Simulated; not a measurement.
# Be2C (Fm-3m): H_i (8-fold void), q = 0, part 2 of 2

One charge state (0) of a hydrogen interstitial in Be2C (Fm-3m), run in a cell of 81 host atoms with 1 H put in.

Plane-wave PAW DFT, PBE; relaxation and single points of a defect supercell.

So far: The structure; Relaxation, PBE.

### 3. Levels and charges at this geometry

Level of this step: plane-wave PAW DFT, PBE; single point of a neutral defect supercell on the structure relaxed with PBE.

The relaxed structure is kept and the sampling changed to a 2×2×2 shifted mesh. This run also reports how far each state near the gap is spread, and the spin density at the nuclei.

The sampling is now a 2×2×2 shifted mesh.

The input, q0_M1.point/input.yaml:

```yaml
crystal:
  checkpoint: "../q0_M1.relax.run"
  host: checkpoint
basis:
  ecutwfc: 420
  xc_grid: 2
hamiltonian:
  xc: pbe
kpoints:
  mp_grid: { grid: [2, 2, 2], shift: [0.5, 0.5, 0.5] }
magnetization:
  spin_polarized: true
  initial_magnetization: 1
  spin_locking: { lock_magnetization: hard }
scf:
  occupations: { method: fermi_dirac, width: 0.01 }
  max_iter: 60
output:
  forces: true
  eigenvalues: true
  charged_corrections:
    epsilon: 6.98
    static_epsilon: 14.93
    defect_position: [0.166667, 0.833333, 0.833333]
  eigenstates: { localisation: true }
  populations: true
  efg: {}
checkpoint:
  read: "../q0_M1.relax.run"
  write: "../q0_M1.point.run"
  compress: false
  write_wavefunctions: false
  write_every: 100000
```

The run is started by

```console
$ dft run input.yaml --threads 2 --pin off --max-ram 3768MiB --backend cpu --events-out ev --progress --plain --runs-dir out
```

Numbers of over 12 decimals in the logs are rounded to 6 here.

What it wrote:

```text
[...]
crystal.checkpoint: the structure is that of <dir>, a `relax` run, at its step 10: its result, under pbe at a charge of 0 e; 82 atoms read, 0 with a starting moment; crystal.structure_sha256 for this input is
[...]
Crystal: 82 atoms, lattice volume = 547.374 Å³
Basis set: ecut = 420 eV, 10777 PW (Γ), exchange–correlation on 128×128×128 points (8 copies of the dense FFT grid, shifted against one another)
Bands: 191, of which v1, the nominal top of the filled ones, is band 109 counted from 1 (108 counted from 0)
Symmetry: 1 space group operations
[...]
k-points: 4 of 8 (time reversal used)
[...]
Stability of the state it starts from, as read at its close in the collinear treatment: not read negative (Ritz values of 1 − χ₀K, real part plus size of imaginary part, from 1.1 to 2.4, by its mixing steps under no symmetry); [...]
Starting moments: Σ|m| = 1 μB on 82 of 82 sites; this step starts from the density that it was given
[...]
iter 1 solved again at ethr=6.56e-4 eV; its pass at ethr=3.10e-3 eV (dr2=1.42e0 eV) is discarded
[...]
SCF iter  10: F=-11815.941401 eV  HF=-11815.941401 eV  |F-HF|=3.36e-9  |Δ(HF+E_count)|=   4.54e-9  Δρ=2.82e-7 (↑1.94e-7 ↓2.82e-7)  dr2=4.30e-9  dr2_m=7.32e-11  M=1.000 μB ∫|m|=1.049 μB  ethr=1.67e-11  ⟨swp⟩=2.5  Hψ=2755  notcnv=0
SCF 1 converged in 10 iterations: F = -11815.941401 eV  dr2 = 4.30e-9
[...]
SCF converged after 10 iterations
[...]
Magnetization: 1.0000 μB (109.0000 up, 108.0000 down)
Absolute magnetization: 1.0504 μB (∫|ρ↑−ρ↓|, with the PAW one-centre terms)
[...]
Per-site moments (μB) at R_I (Å): [(0.000329748, 0.771161), (0.00141329, 0.763239), (0.036183, 0.759296), [... 79 left out ...]
Free energy (F): -11815.941401 eV
[...]
Internal energy: -11815.936684 eV  (E = F + TS)
E sigma→0 (E₀):  -11815.939042 eV
Entropy (-TS):   -0.004718 eV (-0.058 meV/atom)
Fermi energy:    9.396279 (↑ 10.470830, ↓ 9.396279) eV
[...]
--- Forces (eV/Å), atoms counted from 1 ---
  atom   1  Be     0.10619645     0.07326701     0.07361355
  atom   2  Be    -0.06785334     0.06864812     0.06809611
  [... 5 atoms left out ...]
  atom   8  Be     0.44531079    -0.57585017     0.44711015
  [... 7 atoms left out ...]
  atom  16  Be    -0.45127993     0.58608264    -0.45084998
  [... 3 atoms left out ...]
  atom  20  Be     0.44849420     0.45023978    -0.57890940
  atom  21  C      0.01117395     0.01344799     0.63553107
  atom  22  Be    -0.45045647    -0.44912458     0.58653807
  [... 2 atoms left out ...]
  atom  25  Be     0.60318111     0.60234397     0.60398020
  atom  26  Be    -0.62354568    -0.62283054    -0.62179136
  [... 26 atoms left out ...]
  atom  53  Be    -0.58126157     0.45124776     0.45100231
  [... 25 atoms left out ...]
  atom  79  Be     0.59461345    -0.45813897    -0.45812816
  [... 2 atoms left out ...]
  atom  82  H      0.00211853     0.00257854     0.00346373
  max |Σ_I F_I| component: 4.09e-6 eV/Å
--- PAW observables at the nuclei: V_zz in 10²¹ V/m², potentials from the cell's mean, atoms counted from 1 ---
  [... 14 lines on atoms farther from the defect left out ...]
  atom   8  Be V_zz =    +0.050365   η = 0.3384   by run symmetry: allowed
            electrostatic potential = -244.207753 V   contact ρ = 238.563202 e/Å³   contact ρ_s (e/Å³): all electrons +0.020926, valence +0.016365
  [... 14 lines on atoms farther from the defect left out ...]
  atom  16  Be V_zz =    +0.051978   η = 0.2447   by run symmetry: allowed
[...]
atom  20  Be V_zz =    +0.051549   η = 0.3279   by run symmetry: allowed
[...]
atom  21  C  V_zz =    +0.333079   η = 0.1276   by run symmetry: allowed
[...]
atom  22  Be V_zz =    +0.052298   η = 0.2481   by run symmetry: allowed
[...]
atom  25  Be V_zz =    +0.090765   η = 0.0027   by run symmetry: allowed
[...]
atom  26  Be V_zz =    +0.096747   η = 0.0150   by run symmetry: allowed
[...]
atom  53  Be V_zz =    +0.053753   η = 0.3001   by run symmetry: allowed
[...]
atom  79  Be V_zz =    +0.056172   η = 0.2316   by run symmetry: allowed
[...]
atom  82  H  V_zz =    +0.028635   η = 0.1040   by run symmetry: allowed
[...]
--- Band table (eV; the first three rows and the last of 8) ---
[...]
[... further k-points left out ...]
--- Löwdin populations: 82 sites ---
  site symbol       q [e]    m [muB]
     0     Be      0.5512     0.0001
     1     Be      0.5475    -0.0001
  [... 5 atoms left out ...]
     7     Be      0.5570    -0.0005
  [... 7 atoms left out ...]
    15     Be      0.5571    -0.0005
  [... 3 atoms left out ...]
    19     Be      0.5570    -0.0005
    20      C      6.2686     0.0568
    21     Be      0.5571    -0.0005
  [... 2 atoms left out ...]
    24     Be      0.5564    -0.0007
    25     Be      0.5564    -0.0007
  [... 26 atoms left out ...]
    52     Be      0.5570    -0.0005
  [... 25 atoms left out ...]
    78     Be      0.5570    -0.0006
  [... 2 atoms left out ...]
    81      H      1.4278     0.3494
  spilling = 0.075095 (of n_electrons = 217.000000)
```

Wall time 2.8 min (2 threads of Arm Neoverse V2, shared host); peak memory 1.8 GiB; 5.6 min of CPU time.

Under PBE at a 2×2×2 shifted mesh the largest force component on this structure is 0.64 eV/Å, so it isn't at rest in these settings.

From eigenstates.tsv, first k-point; energies on the run's zero. The participation number counts the atoms that a state is spread over, of 82; bands count from 0.

```
spin  band  energy (eV)  occupation  participation  largest share on  share
down   103        8.459        1.00           54.6               C39   0.03
down   104        8.460        1.00           54.5               C57   0.03
down   105        8.681        1.00           53.1               C69   0.03
down   106        9.386        0.75           10.4               H82   0.28
down   107        9.391        0.64           47.1               C69   0.03
down   108        9.391        0.62           47.3               C69   0.03
down   109       11.948        0.00           79.9               C57   0.01
down   110       11.948        0.00           79.9               C18   0.02
down   111       12.366        0.00           74.1              Be29   0.02
down   112       12.988        0.00           79.0              Be79   0.02
down   113       12.988        0.00           79.0              Be16   0.02
  up   103        8.435        1.00           54.4               C39   0.03
  up   104        8.435        1.00           54.4               C57   0.03
  up   105        8.610        1.00           43.9               H82   0.08
  up   106        8.864        1.00           17.2               H82   0.20
  up   107        9.364        1.00           46.9               C69   0.03
  up   108        9.364        1.00           46.9               C69   0.03
  up   109       11.930        0.00           79.9               C57   0.02
  up   110       11.930        0.00           79.9               C18   0.01
  up   111       12.329        0.00           74.1              Be29   0.02
  up   112       12.970        0.00           78.8              Be79   0.02
  up   113       12.971        0.00           78.8              Be16   0.02
```

Löwdin populations of the atoms near the centre, and their excess over far atoms of the same element, which can also hold differences between inequivalent host sites (the log counts sites from 0):

```
atom  distance from the centre (Å)  electrons  excess
 H82                          0.01      1.428       -
Be26                          1.80      0.556   0.005
Be25                          1.82      0.556   0.005
Be79                          1.82      0.557   0.006
Be20                          1.83      0.557   0.006
Be16                          1.83      0.557   0.006
 Be8                          1.83      0.557   0.006
Be22                          1.83      0.557   0.006
```

The largest moments in the atoms' spheres: H82 0.24, C21 0.04, C9 0.04, C54 0.04, C3 0.04, C48 0.04 μB.

Isotropic hyperfine couplings from the contact spin densities (Fermi contact term with core polarisation, no dipolar part), the largest:

```
atom  isotope  distance from the centre (Å)  contact spin density (e/Å³)  A (MHz)
 H82       1H                          0.01                        0.999    661.7
 C21      13C                          2.21                        0.158     26.3
  C9      13C                          2.21                        0.158     26.3
 C54      13C                          2.22                        0.157     26.2
  C3      13C                          2.21                        0.155     25.8
 C48      13C                          2.22                        0.155     25.8
 C36      13C                          2.22                        0.154     25.7
 C57      13C                          3.74                        0.113     18.9
 C39      13C                          3.75                        0.113     18.8
 C33      13C                          3.75                        0.112     18.7
```

From the caveats of place-levels on the PBE run of this state at a 2×2×2 shifted mesh, each cut to its opening words:

- charge 0 (1 μB): its sublattices stand up to 0.0080 Å off the host's, which by the two runs' forces adds about +0.03 eV to its energy against the host's, and moves the band [...]

### 4. Summary of results

| Quantity | Value |
| --- | --- |
| charge | 0 |
| total moment | 1.00 μB, locked in the input |
| energy gained in the first finished relaxation of this state as set up | 4.61 eV, from the start as set up |
| largest displacement from the places given at the start | 0.07 Å |
| neighbours of H82 | Be 1.80, Be 1.81, Be 1.83, Be 1.83, Be 1.83, Be 1.83, Be 1.83, Be 1.83 Å |
| states at the filling edge | filled in part |
| largest moment in an atom's sphere | 0.24 μB on H82 |

**Reading.** At charge 0 the cell relaxes by 4.61 eV from its start (a figure that depends in part on that start) in its first finished relaxation; after the last one (PBE) atoms stand up to 0.07 Å from the places given at the start. place-levels (PBE) holds charge 0 at 1 μB, and puts (+1/0) at 0.00 eV (with band filling) and (0/−1) at 0.16 eV above the valence top, with a gap of 1.17 eV. The energy fell by 4.613 eV from the randomly displaced start; against the sites as typed, Be26 ends farthest off, by 0.07 Å, once the mean shift is taken out. Under PBE at a 2×2×2 shifted mesh, some levels at the filling edge are filled in part, under a smearing of 0.01 eV. Limits: PBE makes the gap too small and tends to spread out bound carriers; force components of up to 0.64 eV/Å remain in a run at the final settings.

[Logs are printed without paths, hosts, clocks, repeated set-up lines and the standing remarks that a program may print on its own settings, such as how far it seeks lower states.]

[Hosts, paths, dates, database ids (printed as entryN), source tags and the programs' standing remarks are cut or masked in the printed files.]

[A defect's name tells the site on which it was built; relaxed atoms can leave that site.]

[For some hosts the program warned that the k-mesh of the response run may be too coarse for force constants and the static dielectric constant; such warnings are not shown here.]
